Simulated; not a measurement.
# Mg_i (void) in GaN (P6_3mc), charge +1, part 2 of 2

One charge state (+1) of a interstitial in GaN (P6_3mc), run in a cell of 72 host atoms with 1 Mg put in.

Plane-wave PAW DFT, r2SCAN; relaxation and single points of a defect supercell at fixed charge in a uniform background.

So far: Starting point; Geometry, r2SCAN.

## Step 2: Geometry, r2SCAN (continued)

Level of this step: plane-wave PAW DFT, r2SCAN; relaxation of all atoms of a defect supercell at fixed charge in a uniform background; PAW set soft_1.

The steps of the relaxation:

```
step  energy less that of the first step (eV)  largest force component (eV/Å)
   1                                   0.0000                          6.3147
   2                                  -3.9235                          2.2785
   3                                  -4.7227                          0.4168
   4                                  -4.7944                          0.1871
   5                                  -4.7981                          0.0184
   6                                  -4.7981                          0.0185
```

The atoms that moved most (Å, from the sites as typed, ahead of the random displacement, the mean shift of all atoms taken out):

```
atom      dx      dy      dz  length
Ga70  -0.002   0.202  -0.147   0.250
Ga38  -0.177  -0.098  -0.146   0.250
Ga62   0.175  -0.099  -0.144   0.248
Ga33   0.000  -0.103   0.103   0.146
Ga65   0.090   0.050   0.103   0.145
Ga41  -0.089   0.051   0.102   0.144
 N55   0.002   0.108  -0.069   0.128
 N15  -0.092  -0.055  -0.069   0.127
```

The largest force component ends at 0.0185 eV/Å, within the tolerance of 0.02 eV/Å. The energy fell by 4.80 eV, counted from the randomly displaced start.

Neighbours of Mg73 at the end:

```
atom  distance (Å)
 N60         2.028
 N68         2.029
 N36         2.030
Ga62         2.344
Ga38         2.347
Ga70         2.348
 N39         2.408
 N71         2.410
 N47         2.416
```

## Step 3: Levels and charges at this geometry

The relaxed structure is kept and the sampling changed to a 2×2×2 shifted mesh. This run also reports how far each state near the gap is spread, and the spin density at the nuclei.

The sampling is now a 2×2×2 shifted mesh.

The input, qp1_M1.point/input.yaml:

```yaml
crystal:
  checkpoint: "../qp1_M1.relax.run"
  host: checkpoint
total_charge: 1
basis:
  ecutwfc: 500
  xc_grid: 2
hamiltonian:
  xc: r2scan
  pseudopotentials: { kind: paw, paw: { folder: soft_1 } }
kpoints:
  mp_grid: { grid: [2, 2, 2], shift: [0.5, 0.5, 0.5] }
magnetization:
  spin_polarized: true
  initial_magnetization: 1
  spin_locking: { lock_magnetization: hard }
scf:
  occupations: { method: fermi_dirac, width: 0.01 }
  max_iter: 80
output:
  forces: true
  eigenvalues: true
  charged_corrections:
    epsilon: [5.83, 5.83, 6.02]
    static_epsilon: [10.1, 10.1, 11.19]
    defect_position: [0.666667, 0.666667, 0.09375]
  eigenstates: { localisation: true }
  populations: true
  efg: {}
checkpoint:
  read: "../qp1_M1.relax.run"
  write: "../qp1_M1.point.run"
  compress: false
  write_wavefunctions: false
  write_every: 100000
```

Command:

```bash
> dft run input.yaml --threads 4 --pin off --max-ram 15073MiB --backend cpu --events-out ev --progress --plain --runs-dir out
```

Numbers of over 12 decimals in the logs are rounded to 6 here.

The program printed:

```text
[...]
crystal.checkpoint: the structure is that of <dir>, a `relax` run, at its step 6: its result, under r2scan at a charge of 1 e; 73 atoms read, 0 with a starting moment; crystal.structure_sha256 for this input is
[...]
Crystal: 73 atoms, lattice volume = 818.845 Å³
Basis set: ecut = 500 eV, 20899 PW (Γ), exchange–correlation on 144×144×160 points (8 copies of the dense FFT grid, shifted against one another)
Bands: 402, of which v1, the nominal top of the filled ones, is band 329 counted from 1 (328 counted from 0)
Symmetry: 1 space group operations
[...]
k-points: 4 of 8 (time reversal used)
[...]
Stability of the state it starts from, as read at its close in the collinear treatment: not read, because the mixer in use, unlike msr1, does not test its closes by its own steps (another_mixer); its run was given moments
Starting moments: Σ|m| = 1 μB on 73 of 73 sites; this step starts from the density that it was given
[...]
SCF iter   9: F=-152283.138456 eV  HF=-152283.138456 eV  |F-HF|=2.95e-8  |Δ(HF+E_count)|=   1.55e-8  Δρ=2.12e-6 (↑2.12e-6 ↓2.10e-6)  dr2=7.27e-8  dr2_τ=4.67e-10  dr2_m=6.31e-10  M=1.000 μB ∫|m|=1.092 μB  ethr=1.52e-11  ⟨swp⟩=3.5  Hψ=8876  notcnv=0
SCF 1 converged in 9 iterations: F = -152283.138456 eV  dr2 = 7.27e-8
[...]
this state was not tested for a lower state beside it, because the mixer in use, unlike msr1, does not test its closes by its own steps (another_mixer; see scf.mixing.algorithm and scf.lower_state_search)
SCF converged after 9 iterations
Magnetization: 1.0000 μB (329.0000 up, 328.0000 down)
Absolute magnetization: 1.0455 μB (∫|ρ↑−ρ↓|, with the PAW one-centre terms)
[...]
Per-site moments (μB) at R_I (Å): [(0.00149023, 0.798923), (0.00123369, 0.799109), (0.012337, 0.799109), [... 70 left out ...]
Free energy (F): -152283.138456 eV
[...]
Internal energy: -152283.138456 eV  (E = F + TS)
E sigma→0 (E₀):  -152283.138456 eV
Fermi energy:    13.121849 (↑ 13.744699, ↓ 11.215956) eV
[...]
--- Forces (eV/Å), atoms counted from 1 ---
  atom   1  Ga    -0.01652957     0.01203534     0.00351847
  atom   2  Ga     0.01645904    -0.01013153     0.00467628
  [... 33 atoms left out ...]
  atom  36  N      0.06885476     0.01883723    -0.03347603
  [... 1 atom left out ...]
  atom  38  Ga     0.03218207     0.00334518     0.01600103
  atom  39  N     -0.01173832     0.00579909    -0.00835224
  [... 7 atoms left out ...]
  atom  47  N      0.02711253    -0.01109271     0.01168637
  [... 12 atoms left out ...]
  atom  60  N     -0.03171949     0.01760229    -0.03267233
  [... 1 atom left out ...]
  atom  62  Ga     0.00744596    -0.01406601     0.00599938
  [... 5 atoms left out ...]
  atom  68  N      0.01432017    -0.04872989    -0.03012988
  [... 1 atom left out ...]
  atom  70  Ga     0.00697334    -0.02057412     0.02758893
  atom  71  N     -0.01695910     0.00720529    -0.00757219
  [... 1 atom left out ...]
  atom  73  Mg    -0.02304471     0.01131164     0.00275940
  max |Σ_I F_I| component: 5.25e-3 eV/Å
--- PAW observables at the nuclei: V_zz in 10²¹ V/m², potentials from the cell's mean, atoms counted from 1 ---
  [... 70 lines on atoms farther from the defect left out ...]
  atom  36  N  V_zz =    -0.918718   η = 0.9794   by run symmetry: allowed
            electrostatic potential = -517.877880 V   contact ρ = 1413.257869 e/Å³   contact ρ_s (e/Å³): all electrons +0.771573, valence +0.754098
  [... 2 lines on atoms farther from the defect left out ...]
  atom  38  Ga V_zz =   -12.082516   η = 0.4429   by run symmetry: allowed
[...]
atom  39  N  V_zz =    +1.285291   η = 0.6075   by run symmetry: allowed
[...]
atom  47  N  V_zz =    +1.226968   η = 0.6497   by run symmetry: allowed
[...]
atom  60  N  V_zz =    +0.937309   η = 0.8909   by run symmetry: allowed
[...]
atom  62  Ga V_zz =   -11.936023   η = 0.4614   by run symmetry: allowed
[...]
atom  68  N  V_zz =    -0.922931   η = 0.9666   by run symmetry: allowed
[...]
atom  70  Ga V_zz =   -12.058028   η = 0.4524   by run symmetry: allowed
[...]
atom  71  N  V_zz =    +1.286788   η = 0.6019   by run symmetry: allowed
[...]
atom  73  Mg V_zz =    +1.332824   η = 0.0184   by run symmetry: allowed
[...]
F Makov-Payne    = n/a  (the rows are of the electrons' constant alone; dft place-levels tells what screens the charge)
[...]
--- Band table (eV; the first three rows and the last of 8) ---
[...]
[... further k-points left out ...]
--- Löwdin populations: 73 sites ---
  site symbol       q [e]    m [muB]
     0     Ga     12.1449     0.0089
     1     Ga     12.1443     0.0072
  [... 33 atoms left out ...]
    35      N      5.9152     0.0211
  [... 1 atom left out ...]
    37     Ga     12.2671     0.0169
    38      N      5.8523     0.0214
  [... 7 atoms left out ...]
    46      N      5.8514     0.0220
  [... 12 atoms left out ...]
    59      N      5.9156     0.0215
  [... 1 atom left out ...]
    61     Ga     12.2680     0.0178
  [... 5 atoms left out ...]
    67      N      5.9156     0.0211
  [... 1 atom left out ...]
    69     Ga     12.2671     0.0169
    70      N      5.8520     0.0215
  [... 1 atom left out ...]
    72     Mg      8.2721     0.0082
  spilling = 0.001823 (of n_electrons = 657.000000)
```

Elapsed: 7 min, on 4 threads of Arm Neoverse V1, shared host; peak memory 8.1 GiB; 26 min of CPU time.

Under r2SCAN at a 2×2×2 shifted mesh the largest force component on this structure is 0.07 eV/Å.

States next to the filling edge at the first k-point, on the run's own zero (eigenstates.tsv). The participation number counts the atoms that a state is spread over, of 73; bands count from 0.

```
spin  band  energy (eV)  occupation  participation  largest share on  share
down   322        9.027        1.00           40.4               N51   0.05
down   323        9.072        1.00           41.8               N59   0.05
down   324        9.094        1.00           45.8               N64   0.04
down   325        9.130        1.00           41.6               N59   0.04
down   326        9.342        1.00           45.8                N3   0.03
down   327        9.395        1.00           41.7                N3   0.04
down   328       13.458        0.00           66.8               N63   0.02
down   329       14.185        0.00           55.2              Ga38   0.03
down   330       14.275        0.00           60.1               N60   0.03
down   331       14.463        0.00           61.0              Ga33   0.03
down   332       14.538        0.00           65.9              Ga62   0.03
  up   323        9.044        1.00           41.5               N59   0.05
  up   324        9.067        1.00           45.6               N64   0.04
  up   325        9.103        1.00           41.5               N59   0.04
  up   326        9.315        1.00           45.6                N3   0.04
  up   327        9.369        1.00           41.4                N3   0.04
  up   328       13.396        1.00           66.1               N63   0.02
  up   329       14.123        0.00           54.7              Ga38   0.04
  up   330       14.220        0.00           59.7               N60   0.03
  up   331       14.415        0.00           60.2              Ga33   0.03
  up   332       14.493        0.00           65.5              Ga62   0.03
  up   333       14.598        0.00           65.3               N47   0.03
```

Valence electrons by atom (Löwdin), nearest atoms first, with the excess over far atoms of the same element, which can also hold differences between inequivalent host sites (the log counts sites from 0):

```
atom  distance from the centre (Å)  electrons  excess
Mg73                          0.03      8.272       -
 N36                          2.04      5.915   0.101
 N60                          2.04      5.916   0.102
 N68                          2.04      5.916   0.102
Ga38                          2.33     12.267   0.125
Ga62                          2.33     12.268   0.126
Ga70                          2.34     12.267   0.125
 N39                          2.39      5.852   0.038
```

The atoms' spheres hold 0.60 of the 1 μB, none over 0.02 μB.

Isotropic hyperfine couplings from the contact spin densities (Fermi contact term with core polarisation, no dipolar part), the largest:

```
atom  isotope  distance from the centre (Å)  contact spin density (e/Å³)  A (MHz)
Ga62     69Ga                          2.33                         1.46    233.1
Ga70     69Ga                          2.34                         1.44    229.6
Ga38     69Ga                          2.33                         1.44    229.0
Ga33     69Ga                          2.58                         1.05    167.5
Ga65     69Ga                          2.59                         1.05    166.7
Ga41     69Ga                          2.59                         1.03    164.9
Ga46     69Ga                          3.81                        0.731    116.5
Ga57     69Ga                          4.01                        0.726    115.8
 Ga9     69Ga                          4.01                        0.710    113.2
Ga49     69Ga                          4.01                        0.710    113.2
```

From the caveats of place-levels on the r2SCAN run of this state at a 2×2×2 shifted mesh, each cut to its opening words:

- charge +1 (1 μB): it parts from the run at its places by a charge that spreads by about 3.1 Å along one vector (1.4 Å or more is wide), by its potential at epsilon [5.83, 5.83, [...]
- charge +1 (1 μB): a band-filling correction moves a carrier to the host's band edge, which changes its energy by -0.530 eV
- charge +1 (1 μB): its alignment with the host at atomic sites is doubtful: the mean over the far sites moves by -0.0586 eV from their farther parts to their nearer, more than [...]
- charge +1 (1 μB): its displacements don't fall off away from the defect: farther atoms stand 0.026 Å off the host's places
- charge +1 (1 μB): its moments are held at its close (magnetization.spin_locking), by a field of 0.275 eV a Bohr magneton, and its energy and levels are of the state that this [...]
- charge +1 (1 μB): flagged: stability check not made

## Step 4: Results

- charge: +1
- total moment: 1.00 μB, locked in the input
- energy gained in the first finished relaxation of this state as set up: 4.80 eV, from the start as set up
- largest displacement from the places given at the start: 0.25 Å
- neighbours of Mg73: N 2.03, N 2.03, N 2.03, Ga 2.34, Ga 2.35, Ga 2.35 Å
- states at the filling edge: highest filled above lowest empty

**Reading.** At charge +1 the cell relaxes by 4.80 eV from its start (a figure that depends in part on that start) in its first finished relaxation; after the last one (r2SCAN) atoms stand up to 0.25 Å from the places given at the start. place-levels (r2SCAN) holds charge +1 at 1 μB, and puts (+2/+1) at 2.37 eV (with band filling) (no change of the lowest state) and (+1/0) at 2.36 eV (with band filling) (no change of the lowest state) above the valence top, with a gap of 2.35 eV. The energy fell by 4.798 eV from the randomly displaced start; against the sites as typed, Ga70 ends farthest off, by 0.25 Å, once the mean shift is taken out. Against a neutral run at the same places, place-levels reads the difference in charge as wide (3.13 Å where it is widest against the cell, wide from 1.43 Å); the carrier so read can be that of either run. Under r2SCAN at a 2×2×2 shifted mesh, the highest filled level lies above the lowest empty one, over k-points or spin channels, under a smearing of 0.01 eV. Under r2SCAN at a 2×2×2 shifted mesh, the place-levels run that reads this state adds a band-filling term of -0.53 eV, which it does where it finds carriers beyond a band edge of the host. Under r2SCAN the spin or a carrier reads as spread out; as far as it is, those hyperfine couplings shrink as the cell grows and aren't those of a centre alone. Keep in mind: r2SCAN makes the gap too small and tends to spread out bound carriers.

[Logs are printed without paths, hosts, clocks, repeated set-up lines and the standing remarks that a program may print on its own settings, such as how far it seeks lower states.]

[Hosts, paths, dates, database ids (printed as entryN), source tags and the programs' standing remarks are cut or masked in the printed files.]

[A defect's name tells the site on which it was built; relaxed atoms can leave that site.]

[For some hosts the program warned that the k-mesh of the response run may be too coarse for force constants and the static dielectric constant; such warnings are not shown here.]
